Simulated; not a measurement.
**Angle-resolved view of bilayer PtTeSe**

Aim: the bands that angle-resolved photoemission would see on bilayer PtTeSe, and the vacuum level.

Program: an electronic-structure code. Level of theory: DFT, PBEsol, plane-wave PAW, default files, scalar-relativistic, in the first sound run; inputs show where later runs differ. Results are calculated unless marked as measured.

### 1. Starting point

The cell holds 6 atoms: 2 Te, 2 Pt and 2 Se. Cell: a = 3.908 Å, b = 3.908 Å, c = 23.001 Å, α = 90.0°, β = 90.0°, γ = 120.0°. It derives from TePtSe. How the cell was made: sheets cut from a layered crystal; 2 sheets. Regions: L1, 1 atom (1 Te); L2, 1 atom (1 Pt); L3, 1 atom (1 Se); rest, 3 atoms (1 Te, 1 Pt and 1 Se). Vacuum lies along c.

### 2. Relaxation

Levels and vacuum steps follow bond lengths, so the atoms are relaxed first. A dipole correction cancels the field between unlike faces. A dispersion term is on, which sets the spacing of the sheets.

input.yaml reads:

```yaml
crystal:
  lattice:
    - [3.907667407, 0.0, 0.0]
    - [-1.953833704, 3.384139244, 0.0]
    - [0.0, 0.0, 23.0014196453]
  atoms:
    - { symbol: Te, position: [0.0, 0.0, 0.67393317] }
    - { symbol: Pt, position: [0.333333333, 0.666666667, 0.613514421] }
    - { symbol: Se, position: [0.666666667, 0.333333333, 0.558331385] }
    - { symbol: Te, position: [0.0, 0.0, 0.441668615] }
    - { symbol: Pt, position: [0.333333333, 0.666666667, 0.381249867] }
    - { symbol: Se, position: [0.666666667, 0.333333333, 0.32606683] }
kpoints:
  mp_grid: { grid: [12, 12, 1] }
scf:
  occupations: { method: fermi_dirac, width: 0.05 }
  n_extra_bands: 8
hamiltonian:
  xc: pbesol
  pseudopotentials: { kind: paw }
  dispersion: d3bj
output:
  forces: true
  write_potential: true
  volumetric_format: []
efield:
  axis: 3
  dipole_correction: true
relax:
  f_tol: 0.03
  max_steps: 45
  cell: { fix: [c, alpha, beta] }
```

Run with:

```bash
> dft run input.yaml --threads 4 --pin off --max-ram 8192MiB --backend cpu --events-out ev --progress --plain --runs-dir out
```

Numbers of over 12 decimals in the logs are rounded to 6 here.

Output:

```text
scf.n_extra_bands = 8 over 50 filled bands (N_el = 100.0): the run solves 58 bands
Engine: dft, aarch64-unknown-linux-gnu
Pseudopotentials: kind: paw
Pseudopotential: Te, paw, valence charge 16, recommended cutoff 420 eV (normal), Te.paw
Pseudopotential: Pt, paw, valence charge 18, recommended cutoff 420 eV (normal), Pt.paw
Pseudopotential: Se, paw, valence charge 16, recommended cutoff 420 eV (normal), Se.paw
Functional definition: PBEsol
  exchange = pbesol_x
  correlation = pbesol_c
Crystal: 6 atoms, lattice volume = 304.173 Å³
Basis set: ecut = 420 eV, 5993 PW (Γ), exchange–correlation on 54×54×320 points (8 copies of the dense FFT grid, shifted against one another)
Bands: 58, of which v1, the nominal top of the filled ones, is band 50 counted from 1 (49 counted from 0)
Symmetry: 6 space group operations
Space group: P3m1 (ITA 156), of the structure as read, at distance tolerance 6.7e-5 Å
k-points: 19 of 144 (time reversal used)
Non-local potential: Te, projectors of the file, l = 0: 2, l = 1: 2, l = 2: 2, l = 3: 2
Non-local potential: Pt, projectors of the file, l = 0: 3, l = 1: 2, l = 2: 2, l = 3: 1
Non-local potential: Se, projectors of the file, l = 0: 2, l = 1: 2, l = 2: 3, l = 3: 1
PAW form: soft (Blöchl's): semilocal exchange-correlation on the pseudo side does not see the compensation charge
PAW frozen core: Te, regenerated for the run's functional, and the local potential with it (the file was generated under x = pbe(κ = 0.804, μ = 0.219515), c = pbe(β = 0.066725))
PAW frozen core: Pt, regenerated for the run's functional, and the local potential with it (the file was generated under x = pbe(κ = 0.804, μ = 0.219515), c = pbe(β = 0.066725))
PAW frozen core: Se, regenerated for the run's functional, and the local potential with it (the file was generated under x = pbe(κ = 0.804, μ = 0.219515), c = pbe(β = 0.066725))
PAW one-centre angular grid: Te, 590 points (default); XC on 64 Gauss nodes
PAW one-centre angular grid: Pt, 590 points (default); XC on 64 Gauss nodes
PAW one-centre angular grid: Se, 590 points (default); XC on 64 Gauss nodes
Initial density: superposition of atomic densities (neutral atoms: chi_scale 0, normalization atom), corrected by the library's trained network
Initial wavefunctions: pseudopotential atomic-orbital guess
Functional: x = pbesol(κ = 0.804, μ = 0.123457), c = pbesol(β = 0.046)
SCF iter   1: F=—  HF=-49423.189964 eV  |F-HF|=—  |Δ(HF+E_count)|=         —  Δρ=3.00e-3  dr2=3.87e-2  ethr=1.77e-3  p=0.065 e·Å  D=3.88e-2 V/Å  ΔV_dip=-0.89 eV  dr2_dipole=3.35e-3  V_vac-E_F(+/−)=4.24/5.14 eV  ⟨swp⟩=10.4  Hψ=4752  notcnv=0
efield: sawtooth ramp at fractional position 0.9500 (placed from the atoms, in the widest stretch of the axis that holds none; the zero of the levels goes with the place), width 0.1000; the density the first Hamiltonian is built on has a dipole p = 0.065 e·Å; the dipole correction subtracts the counter field D = 3.88e-2 V/Å, which shifts the + side's vacuum level by -0.89 eV against the − side's; the planar-averaged density in the ramp window peaks in size at 3.6e-5 e/Å³
preconditioner: auto → LDOS  [metal: Δε(μ)=0.038 eV  Ē_g=8.275 eV  σ=0.050 eV  W_gap=0.18  n_scr=70 (ndim 8)  ℏωp=14.1 eV  f_vac=0.522  D(μ)=2.01/eV (n_scr^D=8)  β→1.0]
SCF iter   2: F=—  HF=-49423.189283 eV  |F-HF|=—  |Δ(HF+E_count)|=   6.80e-4  Δρ=2.52e-3  dr2=3.70e-2  ethr=3.87e-5  p=0.066 e·Å  D=3.96e-2 V/Å  ΔV_dip=-0.91 eV  dr2_dipole=5.99e-3  V_vac-E_F(+/−)=4.19/5.09 eV  ⟨swp⟩=2.7  Hψ=2500  notcnv=0  defer=26
SCF iter   3: F=—  HF=-49423.181828 eV  |F-HF|=—  |Δ(HF+E_count)|=   7.45e-3  Δρ=5.58e-4  dr2=2.30e-3  ethr=3.70e-5  p=0.070 e·Å  D=4.17e-2 V/Å  ΔV_dip=-0.96 eV  dr2_dipole=3.10e-6  V_vac-E_F(+/−)=4.18/5.14 eV  ⟨swp⟩=2.2  Hψ=1823  notcnv=0  defer=26
SCF iter   4: F=—  HF=-49423.181350 eV  |F-HF|=—  |Δ(HF+E_count)|=   4.79e-4  Δρ=1.60e-4  dr2=3.53e-4  ethr=2.30e-6  p=0.069 e·Å  D=4.13e-2 V/Å  ΔV_dip=-0.95 eV  dr2_dipole=1.06e-4  V_vac-E_F(+/−)=4.17/5.12 eV  ⟨swp⟩=2.7  Hψ=2026  notcnv=0  defer=26
SCF iter   5: F=—  HF=-49423.181318 eV  |F-HF|=—  |Δ(HF+E_count)|=   3.15e-5  Δρ=8.02e-5  dr2=5.50e-5  ethr=3.53e-7  p=0.070 e·Å  D=4.17e-2 V/Å  ΔV_dip=-0.96 eV  dr2_dipole=1.18e-5  V_vac-E_F(+/−)=4.17/5.13 eV  ⟨swp⟩=2.0  Hψ=1385  notcnv=0  defer=26
SCF iter   6: F=—  HF=-49423.181368 eV  |F-HF|=—  |Δ(HF+E_count)|=   4.96e-5  Δρ=1.91e-5  dr2=6.72e-6  ethr=5.50e-8  p=0.070 e·Å  D=4.18e-2 V/Å  ΔV_dip=-0.96 eV  dr2_dipole=2.66e-6  V_vac-E_F(+/−)=4.17/5.13 eV  ⟨swp⟩=2.0  Hψ=1684  notcnv=0  defer=26
SCF iter   7: F=—  HF=-49423.181368 eV  |F-HF|=—  |Δ(HF+E_count)|=   2.56e-7  Δρ=6.69e-6  dr2=3.47e-7  ethr=6.72e-9  p=0.070 e·Å  D=4.18e-2 V/Å  ΔV_dip=-0.96 eV  dr2_dipole=7.29e-8  V_vac-E_F(+/−)=4.17/5.13 eV  ⟨swp⟩=2.0  Hψ=1227  notcnv=0  defer=26
SCF iter   8: F=-49423.181368 eV  HF=-49423.181368 eV  |F-HF|=1.43e-9  |Δ(HF+E_count)|=   1.56e-7  Δρ=2.19e-6  dr2=2.45e-8  ethr=1.00e-10  p=0.070 e·Å  D=4.18e-2 V/Å  ΔV_dip=-0.96 eV  dr2_dipole=3.27e-9  V_vac-E_F(+/−)=4.17/5.13 eV  ⟨swp⟩=10.0  Hψ=7587  notcnv=0
SCF 1 converged in 8 iterations: F = -49423.181368 eV  dr2 = 2.45e-8
  greatest PAW one-centre occupation: 1.000 electrons in one spin orbital (limit 2), on the Pt atom at site 4 (counted from 0), in its partial waves of l = 0
relax step   1: F+E_penalty+E_count = -49423.18136767 eV  Δ(F+E_penalty+E_count) = +0.000e0 eV  max|allowed force component| = 3.675e-1 eV/Å  Δτ_max = 0.0000 Å  P = -2.409 GPa  Ω = 304.173 Å³  fix = [c, alpha, beta]  reactions: c -1.932 GPa  (8 SCF iters, dr2 threshold 1.00e-7 eV, accepted)
Crystal: 6 atoms, lattice volume = 284.195 Å³
Basis set: ecut = 420 eV, 5549 PW (Γ), exchange–correlation on 54×54×320 points (8 copies of the dense FFT grid, shifted against one another)
Initial density: handed on by an earlier stage of this run
Initial wavefunctions: those handed on with the density
iter 1 solved again at ethr=3.49e-4 eV; its pass at ethr=3.10e-3 eV (dr2=3.49e-1 eV) is discarded
SCF iter   1: F=—  HF=-49423.441021 eV  |F-HF|=—  |Δ(HF+E_count)|=         —  Δρ=2.03e-2  dr2=3.47e-1  ethr=3.49e-4  p=0.066 e·Å  D=4.18e-2 V/Å  ΔV_dip=-0.96 eV  dr2_dipole=2.24e-3  V_vac-E_F(+/−)=4.02/4.98 eV  ⟨swp⟩=2.2  Hψ=5918  notcnv=0
[...]
relax step   6: F+E_penalty+E_count = -49423.43529535 eV  Δ(F+E_penalty+E_count) = -4.626e-4 eV  max|allowed force component| = 8.372e-3 eV/Å  Δτ_max = 0.0117 Å  P = -0.009 GPa  Ω = 292.692 Å³  energy of the carried Pulay correction = +1.163e-3 eV  fix = [c, alpha, beta]  reactions: c -0.018 GPa  (5 SCF iters, dr2 threshold 2.14e-7 eV, accepted)
Initial wavefunctions: pseudopotential atomic-orbital guess (no wavefunctions were taken with the density)
iter 1 solved again at ethr=1.00e-6 eV; its pass at ethr=3.10e-3 eV (dr2=1.00e-3 eV) is discarded
SCF iter   1: F=—  HF=-49423.433966 eV  |F-HF|=—  |Δ(HF+E_count)|=         —  Δρ=4.44e-5  dr2=1.06e-6  ethr=1.00e-6  p=0.065 e·Å  D=4.03e-2 V/Å  ΔV_dip=-0.93 eV  dr2_dipole=8.10e-9  V_vac-E_F(+/−)=4.15/5.07 eV  ⟨swp⟩=3.9  Hψ=7561  notcnv=0
efield: sawtooth ramp at fractional position 0.9500 (handed on by an earlier solve), width 0.1000; the density the first Hamiltonian is built on has a dipole p = 0.065 e·Å; the dipole correction subtracts the counter field D = 4.03e-2 V/Å, which shifts the + side's vacuum level by -0.93 eV against the − side's; the planar-averaged density in the ramp window peaks in size at 1.1e-5 e/Å³
eigensolver tolerance schedule: the retry pair's looser diagonalisation over-reported the residual by 942.34 of it (diagonalisation noise at 0.44 of the residual, at the tolerance the schedule requests for it); recorded, not acted on — ethr = c·dr2/N_el stays at c = 1.0e-1
preconditioner: auto → LDOS  [insulator: Δε(μ)=0.118 eV  Ē_g=8.628 eV  σ=0.050 eV  W_gap=0.52  n_scr=70 (ndim 8)  ℏωp=14.4 eV  f_vac=0.539  D(μ)=1.33/eV (n_scr^D=6)  ε∞_Penn≈3.8  β→1.0]
SCF iter   2: F=—  HF=-49423.434040 eV  |F-HF|=—  |Δ(HF+E_count)|=   7.37e-5  Δρ=1.32e-5  dr2=7.02e-7  ethr=1.06e-9  p=0.065 e·Å  D=4.03e-2 V/Å  ΔV_dip=-0.93 eV  dr2_dipole=1.60e-8  V_vac-E_F(+/−)=4.15/5.07 eV  ⟨swp⟩=3.3  Hψ=2468  notcnv=0
SCF iter   3: F=—  HF=-49423.434040 eV  |F-HF|=—  |Δ(HF+E_count)|=   2.37e-7  Δρ=6.19e-6  dr2=4.74e-7  ethr=7.02e-10  p=0.065 e·Å  D=4.03e-2 V/Å  ΔV_dip=-0.93 eV  dr2_dipole=5.81e-8  V_vac-E_F(+/−)=4.15/5.07 eV  ⟨swp⟩=2.0  Hψ=1974  notcnv=0
SCF iter   4: F=—  HF=-49423.434040 eV  |F-HF|=—  |Δ(HF+E_count)|=   5.75e-8  Δρ=1.78e-6  dr2=1.16e-8  ethr=4.74e-10  p=0.065 e·Å  D=4.03e-2 V/Å  ΔV_dip=-0.93 eV  dr2_dipole=1.29e-10  V_vac-E_F(+/−)=4.15/5.07 eV  ⟨swp⟩=2.0  Hψ=1365  notcnv=0
SCF iter   5: F=—  HF=-49423.434040 eV  |F-HF|=—  |Δ(HF+E_count)|=   3.59e-9  Δρ=4.93e-7  dr2=9.44e-10  ethr=1.16e-11  p=0.065 e·Å  D=4.03e-2 V/Å  ΔV_dip=-0.93 eV  dr2_dipole=1.00e-11  V_vac-E_F(+/−)=4.15/5.07 eV  ⟨swp⟩=2.3  Hψ=1921  notcnv=0
SCF iter   6: F=—  HF=-49423.434040 eV  |F-HF|=—  |Δ(HF+E_count)|=  1.89e-10  Δρ=1.78e-7  dr2=1.32e-10  ethr=1.00e-12  p=0.065 e·Å  D=4.03e-2 V/Å  ΔV_dip=-0.93 eV  dr2_dipole=5.74e-12  V_vac-E_F(+/−)=4.15/5.07 eV  ⟨swp⟩=2.4  Hψ=2047  notcnv=0
SCF iter   7: F=-49423.434040 eV  HF=-49423.434040 eV  |F-HF|=2.91e-11  |Δ(HF+E_count)|=  9.46e-11  Δρ=4.76e-8  dr2=6.68e-12  ethr=1.00e-12  p=0.065 e·Å  D=4.03e-2 V/Å  ΔV_dip=-0.93 eV  dr2_dipole=4.20e-14  V_vac-E_F(+/−)=4.15/5.07 eV  ⟨swp⟩=9.6  Hψ=5879  notcnv=0
SCF 7 converged in 7 iterations: F = -49423.434040 eV  dr2 = 6.68e-12
relax step   7: F+E_penalty+E_count = -49423.43403957 eV  Δ(F+E_penalty+E_count) = +1.256e-3 eV  max|allowed force component| = 8.378e-3 eV/Å  Δτ_max = 0.0000 Å  P = -0.008 GPa  Ω = 292.692 Å³  fix = [c, alpha, beta]  reactions: c -0.017 GPa  stress off target by 3.41e-3 GPa on what of the cell is left free  SCF on the basis re-selected at this cell (its energy is not comparable with the rows above)  (7 SCF iters)
basis re-selected at this cell: Δ(F+E_penalty+E_count) = +1.256e-3 eV, ΔP = +0.002 GPa vs the last step (what re-selecting the basis moved, of the pressure what is left beyond the Pulay correction that the steps carried, after the strain that the cell walked since its last selection, with what the two solves' SCF thresholds leave and, on support functions, any second-order correction that the steps lacked; it is no m [...]
WARN: The output density's exchange-correlation potential varies sharply where the density is thin. Do not read a vacuum level from v_tot or v_xc, or from such a field of the output density. On a cell that repeats whose density bears no net charge and no dipole along the vacuum's axis use v_es (v_loc + v_h of the components); under efield.dipole_correction with no amplitude use v_es + v_field, which holds any externa [...]
SCF converged after 7 iterations
Free energy (F): -49423.434040 eV
Harris-Foulkes:  -49423.434040 eV  (|F-HF|=2.91e-11)
Internal energy: -49423.423137 eV  (E = F + TS)
E sigma→0 (E₀):  -49423.428588 eV
Entropy (-TS):   -0.010902 eV (-1.817 meV/atom)
Fermi energy:    3.642184 eV
Dipole field:    D = 0.040330 V/Å  (p = 0.065235 e·Å, saw-weighted, corrected)
Work function:   Φ+ = 4.1457 eV   Φ− = 5.0734 eV
Levels:          The Fermi level and band energies are counted from a zero that moves with the ramp; work functions are not
--- Per-component energies (eV) ---
  E_band       = -2641.790083
  E_kinetic    = 1879.650927
  E_local      = -106965.373855  (includes V_loc(G=0)·N_el)
  E_nonlocal   = -1393.993225
  E_hartree    = 52881.247528
  E_xc         = -976.567156
  E_vxc        = -1012.664847  (∫ρ·V_xc dr)
  E_paw        = -31540.460559  (= ΣΔE_a)
  E_vpaw       = -911.994330  (= ΣTr[D̂ρ^β])
  E_aug_tail   = -0.001164  (compensation charges beyond the density's cutoff)
  E_efield     = 0.001315  (sawtooth field / dipole correction)
  E_vefield    = 0.091455  (∫n·V_field dr)
  E_ewald      = 36691.014652
  E_disp       = -2.282094  (pairwise vdW)
  E_core_change = 3.340494  (= ΣΔE_core)
  E_smearing   = -0.010902  (= −TS)
  E_closure    = 0.000000  (closes the sum)
  Σ components = -49423.434040   (vs F -49423.434040, Δ=0.00e0)
--- Forces (eV/Å), atoms counted from 1 ---
  atom   1  Te     0.00000000    -0.00000000     0.00284807
  atom   2  Pt     0.00000000     0.00000000    -0.00763736
  atom   3  Se    -0.00000000     0.00000000     0.00162599
  atom   4  Te     0.00000000    -0.00000000     0.00809656
  atom   5  Pt     0.00000000    -0.00000000    -0.00838041
  atom   6  Se    -0.00000000     0.00000000     0.00343553
  max |Σ_I F_I| component: 1.16e-5 eV/Å
--- Stress (GPa, compression-positive) ---
       -0.003409       0.000000       0.000000
        0.000000      -0.003409      -0.000000
        0.000000      -0.000000      -0.016507
  P = ⅓ Tr σ = -0.0078 GPa (-0.078 kbar)
--- Band table (eV; the first three rows and the last of 19) ---
  k-point 0: bands = [... 46 lower, 2.3948, 3.0376, 3.0376, 3.7591, 5.2386, 5.2386, 6.0187, 6.0187, ... 4 higher]
  k-point 1: bands = [... 46 lower, 2.3639, 2.8747, 3.0192, 3.9702, 4.8257, 5.0864, 5.4569, 5.9457, ... 4 higher]
  k-point 2: bands = [... 46 lower, 2.2079, 2.7997, 2.8949, 3.2685, 4.4699, 4.8294, 5.0607, 5.7989, ... 4 higher]
  k-point 18: bands = [... 46 lower, 1.1367, 1.2120, 1.7153, 1.9149, 3.4108, 4.3323, 5.1286, 5.7329, ... 4 higher]
--- Relaxed structure (6 steps of the walk, 6 accepted, 1 SCFs on fresh bases) ---
  F+E_penalty+E_count = -49423.43403957 eV   max|allowed force component| = 8.378e-3 eV/Å   (the final SCF, on the basis selected at the relaxed cell)
  cell:  # Å, volume = 292.6920 Å³
    - [3.833212, 2.8317489127583757e-10, 0]
    - [-1.916606, 3.319659, 0]
    - [0, 0, 23.0014196453]
  atoms:
    - { symbol: Te, position: [-1.9961481796036333e-18, 1.996148179603624e-18, 0.664770] }
    - { symbol: Pt, position: [0.333333, 0.666667, 0.602201] }
    - { symbol: Se, position: [0.666667, 0.333333, 0.548323] }
    - { symbol: Te, position: [2.129234297015758e-18, -2.129234297015755e-18, 0.451443] }
    - { symbol: Pt, position: [0.333333, 0.666667, 0.391809] }
    - { symbol: Se, position: [0.666667, 0.333333, 0.336219] }
```

The job ended after 45 s (4 threads of Arm Neoverse V2, shared host; peak memory 0.83 GiB).

Relaxation path:

| step | energy less that of the first step (eV) | largest force component (eV/Å) | pressure (GPa) | volume (Å³) |
| --- | --- | --- | --- | --- |
| 1 | 0.0000 | 0.3675 | -2.41 | 304.17 |
| 2 | -0.2014 | 0.6114 | 1.34 | 284.20 |
| 3 | -0.2383 | 0.2737 | 0.15 | 293.06 |
| 4 | -0.2485 | 0.2381 | 0.12 | 293.74 |
| 5 | -0.2535 | 0.0585 | -0.13 | 292.54 |
| 6 | -0.2539 | 0.0084 | -0.01 | 292.69 |
| 7* | -0.2527 | 0.0084 | -0.01 | 292.69 |

Relaxation steps marked * repeat the geometry before them on a plane-wave basis chosen anew for their cell, so energy and pressure can jump there.

Forces are held to the 6 operations that the run works with; a distortion that breaks them can't arise in this run.

```csv
cell as run,before,after,change
a (Å),3.908,3.833,-1.9 %
b (Å),3.908,3.833,-1.9 %
```

The atoms that moved most (Å, along periodic axes as changes of fractional coordinates times the final cell, across vacuum about the mean position):

| atom | dx | dy | dz | length |
| --- | --- | --- | --- | --- |
| Pt2 | 0.000 | 0.000 | -0.260 | 0.260 |
| Pt5 | 0.000 | 0.000 | 0.243 | 0.243 |
| Se6 | 0.000 | 0.000 | 0.234 | 0.234 |
| Se3 | 0.000 | 0.000 | -0.230 | 0.230 |
| Te4 | 0.000 | 0.000 | 0.225 | 0.225 |
| Te1 | 0.000 | 0.000 | -0.211 | 0.211 |

Final coordinates:

```xyz
6
Lattice="3.8332 0.0000 0.0000 -1.9166 3.3197 0.0000 0.0000 0.0000 23.0014" Properties=species:S:1:pos:R:3
Te    0.0000    0.0000   15.2906
Pt    0.0000    2.2131   13.8515
Se    1.9166    1.1066   12.6122
Te    0.0000    0.0000   10.3838
Pt    0.0000    2.2131    9.0122
Se    1.9166    1.1066    7.7335
```

This step gave:

| Quantity | Value |
| --- | --- |
| free energy | -49423.4340 eV |
| energy at zero smearing | -49423.4286 eV |
| smearing term TS | 0.01090 eV |
| Fermi energy | 3.642 eV |
| symmetry operations | 6 |
| pressure | -0.007775 GPa |
| work function, upper face | 4.146 eV |
| work function, lower face | 5.073 eV |

The relaxation ends with a largest force component of 0.0084 eV/Å.

(Part 1 of 4 ends here.)

[Logs are printed without paths, hosts, clocks, repeated set-up lines and the standing remarks that a program may print on its own settings, such as how far it seeks lower states.]

[Hosts, paths, dates, database ids (printed as entryN), source tags and the programs' standing remarks are cut or masked in the printed files.]

[Maps of the electrostatic potential energy from the program leave out the sawtooth potential of an applied field or a dipole correction, so their vacuum need not be flat; work functions include it.]
